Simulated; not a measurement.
Entries from a set of simulations; values are calculated unless marked as measured.

```
! title: InAgTe2: unfolded bands
! method: DFT, PBEsol, plane-wave PAW, default files, scalar-relativistic
! program: unnamed code
! settings: cutoff 420 eV, 6×6×6 k-mesh, Fermi-Dirac occupations, smearing width 0.02 eV, photon energies (21.2, 40.8, 600, 1486.7, 8047.8) eV, gaussian fwhm 0.45 eV, lorentzian fwhm at zero 0.2 eV, lorentzian slope 0.08 eV per eV, sample temperature 300 K, light linear, analyser angle 30 deg from the beam (unpolarised) or the polarisation (linear), emission gaussian fwhm 0.3 eV, DOS k mesh 8×8×8, DOS method tetrahedron, spectral half width 0.08 eV, supercell matrix ([-2, 1, 1], [0, 1, 1], [1, 0, -2]), paw
! cost: 1 run, 30 s in all on 4 threads of AMD EPYC 9R45, shared host (the runs of this entry)
! notes: At 1486.7 eV the valence spectrum has its highest listed peak within 13 eV at 3.7 eV (Ag 4d), and the deeper In 4d line at 14.7 eV is higher still (without the spin–orbit splitting that a measurement shows). Spin–orbit coupling is left out, which matters for the heavy atoms here. Semilocal Kohn–Sham gaps are too small.
! least gap of the main run, on its meshes and path: 0.32 eV
! valence top among the solved points: 0.00 eV, weight 0.86 at (0.00, 0.00, 0.00) of the small cell's zone
! conduction bottom among the solved points: 0.32 eV, weight 0.82 at (0.00, 0.00, 0.00) of the small cell's zone
! weight of the stored levels near the edges (6 eV each way at most) held by levels of under half a state: 65 %, in 27.8 levels a point
! strongest listed peak within 13 eV of the zero, at 1486.7 eV: 3.7 eV binding, mostly Ag 4d
! strongest listed peak within 13 eV of the zero, at 21.2 eV: 3.8 eV binding, mostly Ag 4d
! Ag 4d centre of the filled part: -3.47 eV (9.9 states an atom)
CELL_PARAMETERS angstrom
-3.23360 3.23360 6.31655
3.23360 -3.23360 6.31655
3.23360 3.23360 -6.31655
ATOMIC_POSITIONS crystal
Te 0.13680 0.62500 0.01180
Te 0.87500 0.86320 0.48820
Te 0.61320 0.12500 0.98820
Te 0.37500 0.38680 0.51180
In 0.25000 0.75000 0.50000
In 0.50000 0.50000 0.00000
Ag 0.75000 0.25000 0.50000
Ag 0.00000 0.00000 0.00000
```

[Logs are printed without paths, hosts, clocks, repeated set-up lines and the standing remarks that a program may print on its own settings, such as how far it seeks lower states.]

[Hosts, paths, dates, database ids (printed as entryN), source tags and the programs' standing remarks are cut or masked in the printed files.]

[Maps of the electrostatic potential energy from the program leave out the sawtooth potential of an applied field or a dipole correction, so their vacuum need not be flat; work functions include it.]
